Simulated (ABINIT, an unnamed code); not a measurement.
# How the form of the self-energy moves the gap of CsH (Fm-3m), part 2 of 2

How much does the gap of CsH (Fm-3m) depend on the approximation to the self-energy?

ABINIT 10.8.3.22 (patched build); LDA and many-body steps on it, plane waves. Known limits of the many-body steps: not at the basis limit; no spin-orbit coupling.

So far. Step 5 (G0W0, Hybertsen-Louie plasmon pole): Against G0W0 in ABINIT (4×4×4 mesh, 47 bands, screening to 114.3 eV, Godby-Needs plasmon pole), the gap moves by +0.141 eV. Step 6 (G0W0, Engel-Farid plasmon pole): Against G0W0 in ABINIT (4×4×4 mesh, 47 bands, screening to 114.3 eV, Godby-Needs plasmon pole), the gap moves by −0.050 eV.

The database entry behind the starting cell differs from later determinations by our own check (0.1 to 0.3 % short, probably kX units), so it need not match the best structure at ambient conditions.

**7. One-shot COHSEX**

This step: one-shot COHSEX on LDA, plane waves, norm-conserving pseudopotentials.

Input file run.abi:

```
acell 3*1.0 Angstrom
rprim 
  -0.000000000000 3.188000000000 3.188000000000
  3.188000000000 -0.000000000000 3.188000000000
  3.188000000000 3.188000000000 -0.000000000000
ntypat 2
znucl 55 1
natom 2
typat 1 2
xred 
  0.000000000000 0.000000000000 0.000000000000
  0.500000000000 0.500000000000 0.500000000000
pp_dirpath "pseudos"
pseudos "Cs.upf, H.upf"
ecut 31
ngkpt 4 4 4
nshiftk 1
shiftk 0 0 0
kptopt 1
chksymbreak 0
istwfk *1
occopt 1
irdwfk 1
optdriver 4
nband 47
gwcalctyp 7
ecutsigx 31
symsigma 1
nkptgw 2
kptgw 
  0.5000000000 0.0000000000 0.0000000000
  0.0000000000 0.0000000000 0.0000000000
bdgw 
  3 8
  2 8
ecuteps 4.2
irdscr 1
indata_prefix "in"
outdata_prefix "out"
tmpdata_prefix "tmp"
```

Command:

```sh
$ abinit run.abi > log
```

Numbers of over 12 decimals in the logs are rounded to 6 here.

Log:

```text
.Version 10.8.3.22 of ABINIT. v10.8.2 released Aug 2026.

 Symmetries : space group Fm -3 m (#225); Bravais cF (face-center cubic)
[... echo of the input left out ...]
== DATASET  1 ==================================================================
-   mpi_nproc: 1, omp_nthreads: -1 (-1 if OMP is not activated)

--- !DatasetInfo
iteration_state: {dtset: 1, }
dimensions: {natom: 2, nkpt: 8, mband: 47, nsppol: 1, nspinor: 1, nspden: 1, mpw: 3647, }
cutoff_energies: {ecut:  31.0, pawecutdg:  -1.0, }
[...]
Band     E0 <VxcDFT>   SigX SigC(E0)      Z dSigC/dE  Sig(E)    E-E0       E
[...]
7   6.764  -8.085  -3.323  -4.321   1.000   0.000  -7.645   0.440   7.205
        8   6.764  -8.085  -3.323  -4.321   1.000   0.000  -7.645   0.440   7.205

== END DATASET(S) ==============================================================
================================================================================

 -outvars: echo values of variables after computation  --------
           etotal      0.0000000000E+00
            nband          47
             nkpt           8
          spgroup         225
 [... the other variables as echoed above ...]

 Calculation completed.
```

Hardware: 1 MPI rank of Arm Neoverse V1, shared host.

This step gave:

* quasiparticle gap on the points computed: 5.161 eV
* starting gap on the mesh: 1.956 eV
* k of the valence top: 0.5, 0, 0
* k of the conduction bottom: 0.5, 0, 0
* least direct quasiparticle gap on the computed points: 5.161 eV

Against G0W0 in ABINIT (4×4×4 mesh, 47 bands, screening to 114.3 eV, Godby-Needs plasmon pole), the gap moves by +1.142 eV.

**8. One-shot Hartree-Fock**

This step: one-shot Hartree-Fock on LDA, plane waves, norm-conserving pseudopotentials.

run.abi: that of step 7 with these lines changed.

```diff
@@ -24,4 +24,4 @@
 optdriver 4
-nband 47
-gwcalctyp 7
+nband 9
+gwcalctyp 5
 ecutsigx 31
@@ -35,4 +35,4 @@
   2 8
-ecuteps 4.2
-irdscr 1
+ixc_sigma 40
+fftgw 31
 indata_prefix "in"
```

Command:

```sh
$ abinit run.abi > log
```

Log:

```text
.Version 10.8.3.22 of ABINIT. v10.8.2 released Aug 2026.

 Symmetries : space group Fm -3 m (#225); Bravais cF (face-center cubic)
[... echo of the input left out ...]
== DATASET  1 ==================================================================
-   mpi_nproc: 1, omp_nthreads: -1 (-1 if OMP is not activated)

--- !DatasetInfo
iteration_state: {dtset: 1, }
dimensions: {natom: 2, nkpt: 8, mband: 9, nsppol: 1, nspinor: 1, nspden: 1, mpw: 3647, }
cutoff_energies: {ecut:  31.0, pawecutdg:  -1.0, }
[...]
Band     E0 <VxcDFT>   SigX SigC(E0)      Z dSigC/dE  Sig(E)    E-E0       E
[...]
7   6.764  -8.085  -3.323   0.000   1.000   0.000  -3.323   4.761  11.526
        8   6.764  -8.085  -3.323   0.000   1.000   0.000  -3.323   4.761  11.526

== END DATASET(S) ==============================================================
================================================================================

 -outvars: echo values of variables after computation  --------
           etotal      0.0000000000E+00
            nband           9
             nkpt           8
          spgroup         225
 [... the other variables as echoed above ...]

 Calculation completed.
```

Hardware: 1 MPI rank.

This step gave:

```
quasiparticle gap on the points computed              : 9.14 eV
starting gap on the mesh                              : 1.956 eV
k of the valence top                                  : 0.5, 0, 0
k of the conduction bottom                            : 0.5, 0, 0
least direct quasiparticle gap on the computed points : 9.14 eV
```

Against G0W0 in ABINIT (4×4×4 mesh, 47 bands, screening to 114.3 eV, Godby-Needs plasmon pole), the gap moves by +5.121 eV.

**9. Screening, 4×4×4 mesh, 47 bands, screening to 114.3 eV**

This step: RPA screening on LDA, plane waves, norm-conserving pseudopotentials.

run.abi: that of step 8 with these lines changed.

```diff
@@ -23,16 +23,14 @@
 irdwfk 1
-optdriver 4
-nband 9
-gwcalctyp 5
-ecutsigx 31
-symsigma 1
-nkptgw 2
-kptgw 
-  0.5000000000 0.0000000000 0.0000000000
-  0.0000000000 0.0000000000 0.0000000000
-bdgw 
-  3 8
-  2 8
-ixc_sigma 40
-fftgw 31
+optdriver 3
+nband 47
+ecuteps 4.2
+inclvkb 2
+awtr 1
+symchi 1
+gwcalctyp 2
+nfreqre 16
+freqremax 40 eV
+nfreqim 8
+spmeth 1
+nomegasf 120
 indata_prefix "in"
```

Command:

```sh
$ abinit run.abi > log
```

Log:

```text
.Version 10.8.3.22 of ABINIT. v10.8.2 released Aug 2026.

 Symmetries : space group Fm -3 m (#225); Bravais cF (face-center cubic)
[... echo of the input left out ...]
== DATASET  1 ==================================================================
-   mpi_nproc: 1, omp_nthreads: -1 (-1 if OMP is not activated)

--- !DatasetInfo
iteration_state: {dtset: 1, }
dimensions: {natom: 2, nkpt: 8, mband: 47, nsppol: 1, nspinor: 1, nspden: 1, mpw: 3647, }
cutoff_energies: {ecut:  31.0, pawecutdg:  -1.0, }
electrons: {nelect:   1.00000000E+01, charge:   0.00000000E+00, occopt:   1.00000000E+00, tsmear:   1.00000000E-02, }

 SCREENING: Calculation of the susceptibility and dielectric matrices

 Based on a program developped by R.W. Godby, V. Olevano, G. Onida, and L. Reining.
 Incorporated in ABINIT by V. Olevano, G.-M. Rignanese, and M. Torrent.
.Using double precision arithmetic ; gwpc =  8

[... cell and pseudopotentials left out ...]
--------------------------------------------------------------------------------

 ==== K-mesh for the wavefunctions ====
 Number of points in the irreducible wedge :     8
[... list of points left out ...]
 Together with 48 symmetry operations and time-reversal symmetry
 yields    64 points in the full Brillouin Zone.

 ==== Q-mesh for the screening function ====
 Number of points in the irreducible wedge :     8
[... list of points left out ...]
 Together with 48 symmetry operations and time-reversal symmetry
 yields    64 points in the full Brillouin Zone.

 setmesh: FFT mesh size selected  =    30x   30x   30
          total number of points  =        27000

 vcoul_init : cutoff-mode = AUXILIARY_FUNCTION
 q-points for optical limit:   1
     1)      0.000010    0.000020    0.000030

- screening: taking advantage of time-reversal symmetry
- Maximum band index for partially occupied states nbvw = 5
- Remaining bands to be divided among processors   nbcw = 42
- Number of bands treated by each node ~42

 Number of electrons calculated from density =   10.0000; Expected =   10.0000
 average of density, n =  0.022867
 r_s =    2.1856
 omega_plasma =   14.5870 [eV]

 calculating chi0 at frequencies [eV] :
  1    0.000000E+00    0.000000E+00
  2    2.666667E+00    0.000000E+00
  3    5.333333E+00    0.000000E+00
[...]
23    0.000000E+00    3.715045E+01
 24    0.000000E+00    5.230824E+01

--------------------------------------------------------------------------------
  q-point number  1        q = ( 0.000000, 0.000000, 0.000000) [r.l.u.]
--------------------------------------------------------------------------------
[... chi0 elements left out ...]
  [... further frequencies ...]

 No. of calculated frequencies >  15, stop printing
 For q-point:  0.000010 0.000020 0.000030
  dielectric constant =   3.2495
  dielectric constant without local fields =   3.7674

  Average fulfillment of the sum rule on Im[epsilon] for q-point    1 :     70.43  [%]
[... wings left out ...]
  q-point number  2        q = ( 0.250000, 0.000000, 0.000000) [r.l.u.]
--------------------------------------------------------------------------------
[... chi0 elements left out ...]
  [... further frequencies ...]

 No. of calculated frequencies >  15, stop printing
  Average fulfillment of the sum rule on Im[epsilon] for q-point    2 :     93.65  [%]

 [... 6 further q-points ...]
```

Hardware: 1 MPI rank.

Numbers from this step:

- ε∞ with local fields, on this mesh, along the program's q direction: 3.249
- the same without local fields: 3.767
- plasma frequency: 14.59 eV
- plane waves in the screening matrix: 169

**10. G0W0, contour deformation**

This step: G0W0 on LDA, plane waves, norm-conserving pseudopotentials.

run.abi: that of step 9 with these lines changed.

```diff
@@ -23,14 +23,16 @@
 irdwfk 1
-optdriver 3
+optdriver 4
 nband 47
+gwcalctyp 2
+ecutsigx 31
+symsigma 1
+nkptgw 2
+kptgw 
+  0.5000000000 0.0000000000 0.0000000000
+  0.0000000000 0.0000000000 0.0000000000
+bdgw 
+  3 8
+  2 8
 ecuteps 4.2
-inclvkb 2
-awtr 1
-symchi 1
-gwcalctyp 2
-nfreqre 16
-freqremax 40 eV
-nfreqim 8
-spmeth 1
-nomegasf 120
+irdscr 1
 indata_prefix "in"
```

Command:

```sh
$ abinit run.abi > log
```

Log:

```text
.Version 10.8.3.22 of ABINIT. v10.8.2 released Aug 2026.

 Symmetries : space group Fm -3 m (#225); Bravais cF (face-center cubic)
[... echo of the input left out ...]
== DATASET  1 ==================================================================
-   mpi_nproc: 1, omp_nthreads: -1 (-1 if OMP is not activated)

--- !DatasetInfo
iteration_state: {dtset: 1, }
dimensions: {natom: 2, nkpt: 8, mband: 47, nsppol: 1, nspinor: 1, nspden: 1, mpw: 3647, }
cutoff_energies: {ecut:  31.0, pawecutdg:  -1.0, }
[...]
Band     E0 <VxcDFT>   SigX SigC(E0)      Z dSigC/dE  Sig(E)    E-E0       E
[...]
8   6.764  -8.085  -3.323  -3.243   0.783  -0.277  -6.896   1.189   7.954
        8   0.000   0.000   0.000  -0.012   0.000   0.000  -0.009  -0.009  -0.009

== END DATASET(S) ==============================================================
================================================================================

 -outvars: echo values of variables after computation  --------
           etotal      0.0000000000E+00
            nband          47
             nkpt           8
          spgroup         225
 [... the other variables as echoed above ...]

 Calculation completed.
```

Numbers from this step:

| Item | Value |
| --- | --- |
| G0W0 gap on the points computed | 3.908 eV |
| starting gap on the mesh | 1.956 eV |
| k of the valence top | 0.5, 0, 0 |
| k of the conduction bottom | 0.5, 0, 0 |
| least direct G0W0 gap on the computed points | 3.908 eV |

Against G0W0 in ABINIT (4×4×4 mesh, 47 bands, screening to 114.3 eV, Godby-Needs plasmon pole), the gap moves by −0.111 eV.

**11. The runs together**

| run | mesh | bands | screening cutoff (eV) | DFT gap (eV) | gap on the mesh (eV) | direct (eV) | ε∞ used |
| --- | --- | --- | --- | --- | --- | --- | --- |
| G0W0, Godby-Needs plasmon pole | 4×4×4 | 47 | 114.3 | 1.956 | 4.019 | 4.019 | 3.24 |
| G0W0, Hybertsen-Louie plasmon pole | 4×4×4 | 47 | 114.3 | 1.956 | 4.160 | 4.160 | 3.24 |
| G0W0, Engel-Farid plasmon pole | 4×4×4 | 47 | 114.3 | 1.956 | 3.969 | 3.969 | 3.24 |
| one-shot COHSEX | 4×4×4 | 47 | 114.3 | 1.956 | 5.161 | 5.161 | 3.24 |
| one-shot Hartree-Fock | 4×4×4 | - | - | 1.956 | 9.140 | 9.140 | - |
| G0W0, contour deformation | 4×4×4 | 47 | 114.3 | 1.956 | 3.908 | 3.908 | 3.25 |

**12. Summary of results**

```
G0W0, Godby-Needs plasmon pole     : 4.019 eV
G0W0, Hybertsen-Louie plasmon pole : 4.160 eV
G0W0, Engel-Farid plasmon pole     : 3.969 eV
one-shot COHSEX                    : 5.161 eV
one-shot Hartree-Fock              : 9.140 eV
G0W0, contour deformation          : 3.908 eV
known limits                       : not at the basis limit; no spin-orbit coupling
```

G0W0, Hybertsen-Louie plasmon pole: +0.141 eV against G0W0, Godby-Needs plasmon pole. G0W0, Engel-Farid plasmon pole: −0.050 eV against G0W0, Godby-Needs plasmon pole. One-shot COHSEX: +1.142 eV against G0W0, Godby-Needs plasmon pole. One-shot Hartree-Fock: +5.121 eV against G0W0, Godby-Needs plasmon pole. G0W0, contour deformation: −0.111 eV against G0W0, Godby-Needs plasmon pole. Bare exchange alone opens the gap to 9.14 eV; against G0W0, correlation takes back 5.12 eV. Static COHSEX lies above G0W0: it lacks the factor Z and overstates the Coulomb hole of the filled states. Bands and cutoff are finite, so the gap is not at the basis limit. The miss can reach some tenths of an eV and take either sign; the mesh is an error of its own. In the G0W0 runs levels were corrected at 2 k points alone, so a gap called «on the mesh» is the least over those, and an edge elsewhere would be missed. The many-body steps are scalar-relativistic: spin-orbit coupling is not in them.

[Paths, hosts, dates, memory and timing lines, banners, echoed tables and standing remarks are left out of the program output.]

[Logs are printed without paths, hosts, clocks, repeated set-up lines and the standing remarks that a program may print on its own settings, such as how far it seeks lower states.]

[Runs of the session that timed out or met a known fault of the program may be left out.]

[Hosts, paths, dates, database ids (printed as entryN), source tags and the programs' standing remarks are cut or masked in the printed files.]

[G0W0 gaps are taken among the corrected bands and points alone; a level outside them can change the order at an edge.]

[Where the unnamed code stands beside ABINIT at settings called matched, ABINIT's density can come from a denser mesh and the files from another edition; pairs whose starting gaps differed by over 0.03 eV were left out, so agreement reads better than it is.]
